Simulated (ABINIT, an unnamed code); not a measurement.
# SrCl2 (Fm-3m): response to strain, field and displacements, part 3 of 3

How stiff is SrCl2 (Fm-3m), and how do its ions respond?

ABINIT 10.8.3; DFT LDA, scalar-relativistic, plane waves, PseudoDojo norm-conserving pseudopotentials.

So far. Step 6 (Linear response at Γ): The acoustic modes at Γ come out as far as 0.1 cm⁻¹ from zero, where they should vanish, a small numerical error; the Born charges miss their sum rule by 0.0013 e, which is good. Step 7 (Modes with the sum rule): The rule moves no optical mode by more than 0.1 cm⁻¹.

**8. Finite strains in the unnamed code**

Finite strains of the cell give the same constants by another road.

This step: DFT LDA, scalar-relativistic, plane waves, PseudoDojo norm-conserving pseudopotentials (unnamed code).

Input file input.yaml:

```yaml
crystal:
  lattice:
    - [-3.3995188452, 0.0, 3.3995188452]
    - [0.0, 3.3995188452, 3.3995188452]
    - [-3.3995188452, 3.3995188452, 0.0]
  atoms:
    - { symbol: Sr, position: [0.0, 0.0, 0.0] }
    - { symbol: Cl, position: [0.75, 0.75, 0.75] }
    - { symbol: Cl, position: [0.25, 0.25, 0.25] }
kpoints:
  mp_grid: { grid: [6, 6, 6] }
hamiltonian:
  xc: lda
  pseudopotentials: { kind: nc, accuracy: standard }
scf:
  occupations: { method: fixed }
output:
  forces: true
  stress: true
  eigenvalues: true
basis:
  ecutwfc: 952.399
elastic:
  mode: relaxed_ion
```

On the command line:

```console
$ dft run input.yaml --threads 4 --pin off --max-ram 8192MiB --backend cpu --events-out ev --progress --plain --runs-dir out
```

Output:

```text
Engine: dft, x86_64-unknown-linux-gnu
Pseudopotentials: kind: nc
Pseudopotential: Sr, nc, valence charge 10, recommended cutoff 925.187132 eV (normal), Sr.nc.paw (PseudoDojo's, or run here from an input of PseudoDojo's; its table is named by hamiltonian.pseudopotentials.accuracy)
Pseudopotential: Cl, nc, valence charge 7, recommended cutoff 761.918815 eV (normal), Cl.nc.paw (PseudoDojo's, or run here from an input of PseudoDojo's; its table is named by hamiltonian.pseudopotentials.accuracy)
Functional definition: SPW92
  exchange = slater_x
  correlation = pw_c
Crystal: 3 atoms, lattice volume = 78.575 Å³
Basis set: ecut = 952.399 eV, 5209 PW (Γ)
Bands: 16, of which v1, the nominal top of the filled ones, is band 12 counted from 1 (11 counted from 0)
Symmetry: 48 space group operations
Space group: Fm-3m (ITA 225), of the structure as read, at distance tolerance 4.3e-5 Å
k-points: 16 of 216
Non-local potential: Sr, projectors of the file, l = 0: 2, l = 1: 2, l = 2: 2
Non-local potential: Cl, projectors of the file, l = 0: 2, l = 1: 2, l = 2: 2
Initial density: superposition of atomic densities (chi_scale 0.1, normalization cell, long waves kept (reshape's long-wave potential 0.00 eV rms))
Initial wavefunctions: pseudopotential atomic-orbital guess
Functional: x = slater, c = lda
SCF iter   1: F=—  HF=-1834.005496 eV  |F-HF|=—  |Δ(HF+E_count)|=         —  Δρ=4.43e-2  dr2=2.91e0  ethr=3.10e-3  ⟨swp⟩=5.9  Hψ=1471  notcnv=0  defer=28
preconditioner: auto → none  [insulator: Δε(μ)=3.869 eV  Ē_g=13.460 eV  n_scr=14 (ndim 8)  ℏωp=19.6 eV  f_vac=0.008  ε∞_Penn≈3.1]
SCF iter   2: F=—  HF=-1832.778650 eV  |F-HF|=—  |Δ(HF+E_count)|=    1.23e0  Δρ=1.26e-2  dr2=1.81e-1  ethr=3.10e-3  ⟨swp⟩=4.6  Hψ=768  notcnv=0  defer=13
SCF iter   3: F=—  HF=-1832.721263 eV  |F-HF|=—  |Δ(HF+E_count)|=   5.74e-2  Δρ=4.53e-3  dr2=1.49e-2  ethr=7.52e-4  ⟨swp⟩=2.2  Hψ=391  notcnv=0  defer=28
SCF iter   4: F=—  HF=-1832.719513 eV  |F-HF|=—  |Δ(HF+E_count)|=   1.75e-3  Δρ=1.80e-3  dr2=3.59e-3  ethr=6.22e-5  ⟨swp⟩=3.0  Hψ=316  notcnv=0  defer=30
SCF iter   5: F=—  HF=-1832.718794 eV  |F-HF|=—  |Δ(HF+E_count)|=   7.18e-4  Δρ=4.24e-4  dr2=1.45e-4  ethr=1.50e-5  ⟨swp⟩=3.4  Hψ=516  notcnv=0  defer=30
SCF iter   6: F=—  HF=-1832.718786 eV  |F-HF|=—  |Δ(HF+E_count)|=   8.46e-6  Δρ=5.26e-5  dr2=3.44e-6  ethr=6.03e-7  ⟨swp⟩=2.1  Hψ=447  notcnv=0  defer=30
SCF iter   7: F=—  HF=-1832.718786 eV  |F-HF|=—  |Δ(HF+E_count)|=   1.24e-7  Δρ=1.03e-5  dr2=8.40e-8  ethr=1.43e-8  ⟨swp⟩=2.7  Hψ=471  notcnv=0  defer=23
SCF iter   8: F=—  HF=-1832.718726 eV  |F-HF|=—  |Δ(HF+E_count)|=   5.97e-5  Δρ=8.10e-7  dr2=4.70e-10  ethr=3.50e-10  ⟨swp⟩=2.1  Hψ=418  notcnv=0  defer=18
SCF iter   9: F=—  HF=-1832.718726 eV  |F-HF|=—  |Δ(HF+E_count)|=  1.98e-10  Δρ=1.73e-7  dr2=1.38e-11  ethr=1.96e-12  ⟨swp⟩=2.8  Hψ=477  notcnv=0  defer=18
SCF iter  10: F=—  HF=-1832.718726 eV  |F-HF|=—  |Δ(HF+E_count)|=  5.68e-12  Δρ=4.16e-8  dr2=1.36e-12  ethr=5.77e-14 (applied; sched 1.00e-12)  ⟨swp⟩=2.2  Hψ=437  notcnv=0  defer=18
SCF iter  11: F=-1832.718726 eV  HF=-1832.718726 eV  |F-HF|=9.09e-13  |Δ(HF+E_count)|=  2.27e-13  Δρ=1.05e-8  dr2=8.62e-14  ethr=1.00e-12  ⟨swp⟩=7.7  Hψ=1879  notcnv=0
SCF 1 converged in 11 iterations: F = -1832.718726 eV  dr2 = 8.62e-14
Crystal: 3 atoms, lattice volume = 78.260 Å³
Basis set: ecut = 952.399 eV, 5177 PW (Γ)
Symmetry: 16 space group operations
k-points: 30 of 216
Initial density: handed on by an earlier stage of this run
Initial wavefunctions: those handed on with the density
iter 1 solved again at ethr=4.60e-7 eV; its pass at ethr=3.10e-3 eV (dr2=1.10e-4 eV) is discarded
SCF iter   1: F=—  HF=-1832.718481 eV  |F-HF|=—  |Δ(HF+E_count)|=         —  Δρ=1.85e-4  dr2=5.26e-5  ethr=4.60e-7  ⟨swp⟩=3.0  Hψ=2986  notcnv=0  defer=60
preconditioner: auto → none  [insulator: Δε(μ)=5.077 eV  Ē_g=14.015 eV  n_scr=14 (ndim 8)  ℏωp=19.7 eV  f_vac=0.068  ε∞_Penn≈3.0]
SCF iter   2: F=—  HF=-1832.718460 eV  |F-HF|=—  |Δ(HF+E_count)|=   2.11e-5  Δρ=8.83e-5  dr2=6.54e-6  ethr=2.19e-7  ⟨swp⟩=2.7  Hψ=875  notcnv=0  defer=60
SCF iter   3: F=—  HF=-1832.718464 eV  |F-HF|=—  |Δ(HF+E_count)|=   3.79e-6  Δρ=2.61e-5  dr2=5.52e-7  ethr=2.73e-8  ⟨swp⟩=2.2  Hψ=706  notcnv=0  defer=38
SCF iter   4: F=—  HF=-1832.718404 eV  |F-HF|=—  |Δ(HF+E_count)|=   5.98e-5  Δρ=7.07e-6  dr2=2.02e-8  ethr=2.30e-9  ⟨swp⟩=2.8  Hψ=814  notcnv=0  defer=28
SCF iter   5: F=—  HF=-1832.718404 eV  |F-HF|=—  |Δ(HF+E_count)|=   4.68e-9  Δρ=1.01e-6  dr2=3.85e-10  ethr=8.43e-11  ⟨swp⟩=2.5  Hψ=825  notcnv=0  defer=28
SCF iter   6: F=—  HF=-1832.718404 eV  |F-HF|=—  |Δ(HF+E_count)|=  2.14e-10  Δρ=6.00e-8  dr2=1.74e-12  ethr=1.60e-12  ⟨swp⟩=2.5  Hψ=755  notcnv=0  defer=28
SCF iter   7: F=-1832.718404 eV  HF=-1832.718404 eV  |F-HF|=2.27e-13  |Δ(HF+E_count)|=  2.50e-12  Δρ=1.67e-8  dr2=9.15e-14  ethr=1.00e-12  ⟨swp⟩=6.1  Hψ=2349  notcnv=0
SCF 2 converged in 7 iterations: F = -1832.718404 eV  dr2 = 9.15e-14
Crystal: 3 atoms, lattice volume = 78.889 Å³
iter 1 solved again at ethr=3.76e-11 eV; its pass at ethr=3.10e-3 eV (dr2=9.03e-9 eV) is discarded
SCF iter   1: F=—  HF=-1832.718407 eV  |F-HF|=—  |Δ(HF+E_count)|=         —  Δρ=2.84e-6  dr2=8.30e-9  ethr=3.76e-11  ⟨swp⟩=3.4  Hψ=2909  notcnv=0  defer=30
preconditioner: auto → none  [insulator: Δε(μ)=5.097 eV  Ē_g=13.996 eV  n_scr=14 (ndim 8)  ℏωp=19.6 eV  f_vac=0.072  ε∞_Penn≈3.0]
SCF iter   2: F=—  HF=-1832.718407 eV  |F-HF|=—  |Δ(HF+E_count)|=   1.29e-9  Δρ=1.20e-6  dr2=1.18e-9  ethr=3.46e-11  ⟨swp⟩=2.6  Hψ=731  notcnv=0  defer=30
SCF iter   3: F=—  HF=-1832.718407 eV  |F-HF|=—  |Δ(HF+E_count)|=  6.75e-11  Δρ=4.10e-7  dr2=1.22e-10  ethr=4.92e-12  ⟨swp⟩=2.4  Hψ=824  notcnv=0  defer=30
SCF iter   4: F=—  HF=-1832.718407 eV  |F-HF|=—  |Δ(HF+E_count)|=  6.59e-12  Δρ=8.53e-8  dr2=2.62e-12  ethr=5.09e-13 (applied; sched 1.00e-12)  ⟨swp⟩=2.0  Hψ=667  notcnv=0  defer=30
SCF iter   5: F=-1832.718407 eV  HF=-1832.718407 eV  |F-HF|=4.55e-13  |Δ(HF+E_count)|=  6.82e-13  Δρ=6.89e-9  dr2=3.88e-14  ethr=1.00e-12  ⟨swp⟩=4.6  Hψ=2500  notcnv=0
SCF 3 converged in 5 iterations: F = -1832.718407 eV  dr2 = 3.88e-14
Crystal: 3 atoms, lattice volume = 78.732 Å³
SCF iter   1: F=—  HF=-1832.718646 eV  |F-HF|=—  |Δ(HF+E_count)|=         —  Δρ=1.16e-7  dr2=4.71e-13  ethr=1.00e-12  ⟨swp⟩=8.2  Hψ=3291  notcnv=0  defer=35
preconditioner: auto → none  [insulator: Δε(μ)=5.100 eV  Ē_g=14.004 eV  n_scr=14 (ndim 8)  ℏωp=19.6 eV  f_vac=0.071  ε∞_Penn≈3.0]
SCF iter   2: F=—  HF=-1832.718646 eV  |F-HF|=—  |Δ(HF+E_count)|=  2.27e-12  Δρ=5.82e-8  dr2=1.16e-13  ethr=1.96e-15 (applied; sched 1.00e-12)  ⟨swp⟩=2.7  Hψ=1199  notcnv=0  defer=35
[...]
SCF 8 converged in 6 iterations: F = -1832.718681 eV  dr2 = 2.94e-14
relax step   3: F+E_penalty+E_count = -1832.71868086 eV  Δ(F+E_penalty+E_count) = -1.603e-6 eV  max|allowed force component| = 1.263e-7 eV/Å  Δτ_max = 0.0006 Å  (6 SCF iters, accepted)
[...]
relax step   1: F+E_penalty+E_count = -1832.71870615 eV  Δ(F+E_penalty+E_count) = +0.000e0 eV  max|allowed force component| = 6.557e-3 eV/Å  Δτ_max = 0.0000 Å  (9 SCF iters, accepted)
[...]
relax step   2: F+E_penalty+E_count = -1832.71871513 eV  Δ(F+E_penalty+E_count) = -8.987e-6 eV  max|allowed force component| = 7.980e-7 eV/Å  Δτ_max = 0.0014 Å  (7 SCF iters, accepted)
[...]
relax step   1: F+E_penalty+E_count = -1832.71870615 eV  Δ(F+E_penalty+E_count) = +0.000e0 eV  max|allowed force component| = 6.557e-3 eV/Å  Δτ_max = 0.0000 Å  (8 SCF iters, accepted)
[...]
relax step   2: F+E_penalty+E_count = -1832.71871513 eV  Δ(F+E_penalty+E_count) = -8.987e-6 eV  max|allowed force component| = 1.258e-9 eV/Å  Δτ_max = 0.0014 Å  (7 SCF iters, accepted)
[...]
relax step   1: F+E_penalty+E_count = -1832.71864491 eV  Δ(F+E_penalty+E_count) = +0.000e0 eV  max|allowed force component| = 1.311e-2 eV/Å  Δτ_max = 0.0000 Å  (9 SCF iters, accepted)
iter 1 solved again at ethr=1.20e-8 eV; its pass at ethr=3.10e-3 eV (dr2=2.89e-6 eV) is discarded
SCF iter   1: F=—  HF=-1832.718738 eV  |F-HF|=—  |Δ(HF+E_count)|=         —  Δρ=7.68e-5  dr2=2.48e-6  ethr=1.20e-8  ⟨swp⟩=3.1  Hψ=4172  notcnv=0  defer=90
SCF iter   2: F=—  HF=-1832.718681 eV  |F-HF|=—  |Δ(HF+E_count)|=   5.75e-5  Δρ=3.56e-5  dr2=4.89e-7  ethr=1.03e-8  ⟨swp⟩=1.0  Hψ=736  notcnv=0  defer=30
SCF iter   3: F=—  HF=-1832.718681 eV  |F-HF|=—  |Δ(HF+E_count)|=   3.79e-8  Δρ=3.30e-6  dr2=4.53e-9  ethr=2.04e-9  ⟨swp⟩=1.8  Hψ=1169  notcnv=0  defer=30
SCF iter   4: F=—  HF=-1832.718681 eV  |F-HF|=—  |Δ(HF+E_count)|=  6.47e-10  Δρ=9.53e-7  dr2=5.56e-10  ethr=1.89e-11  ⟨swp⟩=2.3  Hψ=1299  notcnv=0  defer=30
SCF iter   5: F=—  HF=-1832.718681 eV  |F-HF|=—  |Δ(HF+E_count)|=  1.48e-10  Δρ=1.86e-7  dr2=1.27e-11  ethr=2.32e-12  ⟨swp⟩=2.5  Hψ=1147  notcnv=0  defer=30
SCF iter   6: F=—  HF=-1832.718681 eV  |F-HF|=—  |Δ(HF+E_count)|=  2.27e-12  Δρ=5.16e-8  dr2=1.46e-12  ethr=5.28e-14 (applied; sched 1.00e-12)  ⟨swp⟩=2.0  Hψ=1233  notcnv=0  defer=30
SCF iter   7: F=-1832.718681 eV  HF=-1832.718681 eV  |F-HF|=4.55e-13  |Δ(HF+E_count)|=  4.55e-13  Δρ=1.04e-8  dr2=7.03e-14  ethr=1.00e-12  ⟨swp⟩=4.1  Hψ=3640  notcnv=0
SCF 17 converged in 7 iterations: F = -1832.718681 eV  dr2 = 7.03e-14
relax step   2: F+E_penalty+E_count = -1832.71868086 eV  Δ(F+E_penalty+E_count) = -3.595e-5 eV  max|allowed force component| = 8.791e-7 eV/Å  Δτ_max = 0.0027 Å  (7 SCF iters, accepted)
iter 1 solved again at ethr=1.00e-12 eV; its pass at ethr=3.10e-3 eV (dr2=4.69e-12 eV) is discarded
SCF iter   1: F=—  HF=-1832.718681 eV  |F-HF|=—  |Δ(HF+E_count)|=         —  Δρ=9.85e-9  dr2=5.43e-14  ethr=1.00e-12  ⟨swp⟩=2.2  Hψ=3634  notcnv=0  defer=8
SCF iter   2: F=-1832.718681 eV  HF=-1832.718681 eV  |F-HF|=4.55e-13  |Δ(HF+E_count)|=  9.09e-13  Δρ=3.93e-9  dr2=4.46e-15  ethr=1.00e-12  ⟨swp⟩=5.8  Hψ=3339  notcnv=0
SCF 18 converged in 2 iterations: F = -1832.718681 eV  dr2 = 4.46e-15
SCF converged after 11 iterations
Free energy (F): -1832.718726 eV
Harris-Foulkes:  -1832.718726 eV  (|F-HF|=9.09e-13)
Internal energy: -1832.718726 eV  (E = F + TS)
E sigma→0 (E₀):  -1832.718726 eV
Fermi energy:    3.677096 eV
--- Per-component energies (eV) ---
  E_band       = -133.796169
  E_kinetic    = 554.914516
  E_local      = -1168.424118  (includes V_loc(G=0)·N_el)
  E_nonlocal   = 264.478510
  E_hartree    = 300.504576
  E_xc         = -472.009727
  E_vxc        = -385.774229  (∫ρ·V_xc dr)
  E_ewald      = -1312.182483
  E_smearing   = -0.000000  (= −TS)
  E_closure    = 0.000000  (closes the sum)
  Σ components = -1832.718726   (vs F -1832.718726, Δ=0.00e0)
--- Forces (eV/Å), atoms counted from 1 ---
  atom   1  Sr    -0.00000000     0.00000000    -0.00000000
  atom   2  Cl    -0.00000000    -0.00000000    -0.00000000
  atom   3  Cl     0.00000000     0.00000000    -0.00000000
  max |Σ_I F_I| component: 1.16e-18 eV/Å
--- Stress (GPa, compression-positive) ---
       -0.000456      -0.000000      -0.000000
        0.000000      -0.000456      -0.000000
        0.000000      -0.000000      -0.000456
  P = ⅓ Tr σ = -0.0005 GPa (-0.005 kbar)
--- Band table (eV; the first three rows and the last of 16) ---
  k-point 0: bands = [... 8 lower, 1.2098, 3.3008, 3.3008, 3.3008, 8.8542, 9.4579, 9.4579, 12.4361]
  k-point 1: bands = [... 8 lower, 1.4392, 2.9339, 3.1223, 3.1223, 9.4928, 9.7153, 9.7153, 11.5332]
  k-point 2: bands = [... 8 lower, 1.8715, 2.3277, 2.7449, 2.7449, 10.0944, 10.0944, 10.3100, 11.7420]
  k-point 15: bands = [... 8 lower, 1.9175, 2.7192, 3.2692, 3.5938, 9.3054, 10.7637, 10.8101, 11.0927]
--- Elastic constants: 2 strain directions × 4 members + reference (group order 48) ---
  dense FFT box of the reference and of every strained cell: 50×50×50
  strains applied: 11, 23; error gains: componentwise 1.00 (the most a stress slope's error grows in a printed constant), spectral 1.73 (1 for all six strains in a standard setting)
  C = ∂σ_k/∂η_j (tension-positive GPa; Voigt order 11 22 33 23 13 12):
        81.889     25.247     25.247     -0.000      0.000     -0.000
        25.247     81.889     25.247      0.000      0.000     -0.000
        25.247     25.247     81.889     -0.000      0.000     -0.000
        -0.000      0.000     -0.000     11.636     -0.000     -0.000
         0.000     -0.000      0.000      0.000     11.636     -0.000
         0.000     -0.000     -0.000     -0.000      0.000     11.636
  reference stress σ⁰ (GPa):      0.000      0.000      0.000      0.000      0.000     -0.000
  C* (energy form; C + prestress term) asymmetry max|C*_kj − C*_jk| = 1.776e-14 GPa — a small one proves nothing (zero by symmetry where the batch's group is 432, −43m or m−3m); a large one is finite-difference/SCF noise where every solve meets its electron count
  moduli (Voigt/Reuss/Hill, GPa): K = 44.13/44.13/44.13   G = 18.31/15.22/16.77   E = 44.65   ν = 0.331
  mechanically stable: yes (min eigenvalue of sym C = 11.64 GPa)
  strain η (Voigt 11):  stress-route row diagonal C_11 = 81.89 GPa, energy-path curvature d²(F+E_count+ΔE)/dδ²/Ω₀ = 81.89 GPa
    cells at ±δ against ±2δ: C11 81.89 and 81.90 GPa, apart by 0.01 % of the column's largest entry
         δ    σ_11 (GPa)             F (eV)   n_scf  n_hpsi   n_pw
    -4.000e-3      -0.3309       -1832.7184038       7    9858   5244   relax 0 steps, max|allowed force component| 2.66e-17 eV/Å
    -2.000e-3      -0.1643       -1832.7186464       2    6835   5255   relax 0 steps, max|allowed force component| 3.12e-17 eV/Å
     2.000e-3       0.1633       -1832.7186460       3    6853   5266   relax 0 steps, max|allowed force component| 1.45e-17 eV/Å
     4.000e-3       0.3243       -1832.7184066       5    8181   5282   relax 0 steps, max|allowed force component| 2.78e-17 eV/Å
  strain η (Voigt 23):  stress-route row diagonal C_44 = 11.64 GPa, energy-path curvature d²(F+E_count+ΔE)/dδ²/Ω₀ = 11.64 GPa
    cells at ±δ against ±2δ: C44 11.64 and 11.64 GPa, apart by 0.01 % of the column's largest entry
         δ    σ_23 (GPa)             F (eV)   n_scf  n_hpsi   n_pw
    -4.000e-3      -0.0465       -1832.7186809       2    7821   5265   relax 3 steps, max|allowed force component| 1.26e-7 eV/Å
    -2.000e-3      -0.0233       -1832.7187151       2    7814   5261   relax 2 steps, max|allowed force component| 7.98e-7 eV/Å
     2.000e-3       0.0233       -1832.7187151       2    7823   5261   relax 2 steps, max|allowed force component| 1.26e-9 eV/Å
     4.000e-3       0.0465       -1832.7186809       2    7809   5265   relax 2 steps, max|allowed force component| 8.79e-7 eV/Å
```

It took 30 s on 4 threads of Intel Xeon Platinum 8259CL at 2.50GHz (Skylake/Cascade Lake), shared host; peak memory 0.58 GiB; 1.9 min of CPU time.

Read from the output:

```
pressure : -4.56e-4 GPa
```

The Voigt bulk modulus by finite strains is 44.13 GPa.

**9. The two compared**

The two runs side by side. Further quantities:

```tsv
quantity	ABINIT	unnamed code
C11 (GPa)	81.88	81.89
C12 (GPa)	25.25	25.25
C13 (GPa)	25.25	25.25
C22 (GPa)	81.88	81.89
C23 (GPa)	25.25	25.25
C33 (GPa)	81.88	81.89
C44 (GPa)	11.64	11.64
C55 (GPa)	11.64	11.64
C66 (GPa)	11.64	11.64
```

**10. Summary of results**

```
space group after relaxation                                           : Fm-3m
volume per atom                                                        : 26.2 Å³
highest optical zone-centre mode (no LO-TO term)                       : 191.6 cm⁻¹
lowest optical zone-centre mode                                        : 155.3 cm⁻¹
highest mode moved by the LO-TO term                                   : 236.1 cm⁻¹
mean high-frequency dielectric constant                                : 3.13
largest Born charge in size (third of the trace)                       : 2.49 e
mean static dielectric constant                                        : 7.23
C11, C33, C44, C12 (relaxed ions)                                      : 81.88, 81.88, 11.64, 25.25 GPa
imaginary optical modes at the zone centre (no q mesh in this session) : none
```

What this shows: SrCl2 (Fm-3m) has a bulk modulus of 44.13 GPa (Voigt mean, relaxed ions). With an inversion centre the piezoelectric tensor vanishes by symmetry. At the LDA level the optical modes of SrCl2 (Fm-3m) at the zone centre (no LO-TO term) run from 155 to 192 cm⁻¹. Along the directions run, the highest mode that the macroscopic field moves lies at 236 cm⁻¹. Lattice motion raises the mean dielectric constant from 3.128 to 7.229. Letting the ions relax under strain lowers the stiffness by up to 9.2 GPa. Strain response and finite strains agree within 0.0 % of the largest constant. The Born charge of Sr is 2.489 e against a formal charge of +2, somewhat above it. These are harmonic frequencies at zero temperature: anharmonic shifts and linewidths and thermal expansion are left out. The relaxed cell is 7 % smaller in volume than the measured one, and all results belong to that cell.

[Host names and launcher messages were left out of these logs when they were recorded.]

[Logs are printed without paths, hosts, clocks, repeated set-up lines and the standing remarks that a program may print on its own settings, such as how far it seeks lower states.]

[Hosts, paths, dates, database ids (printed as entryN), source tags and the programs' standing remarks are cut or masked in the printed files.]
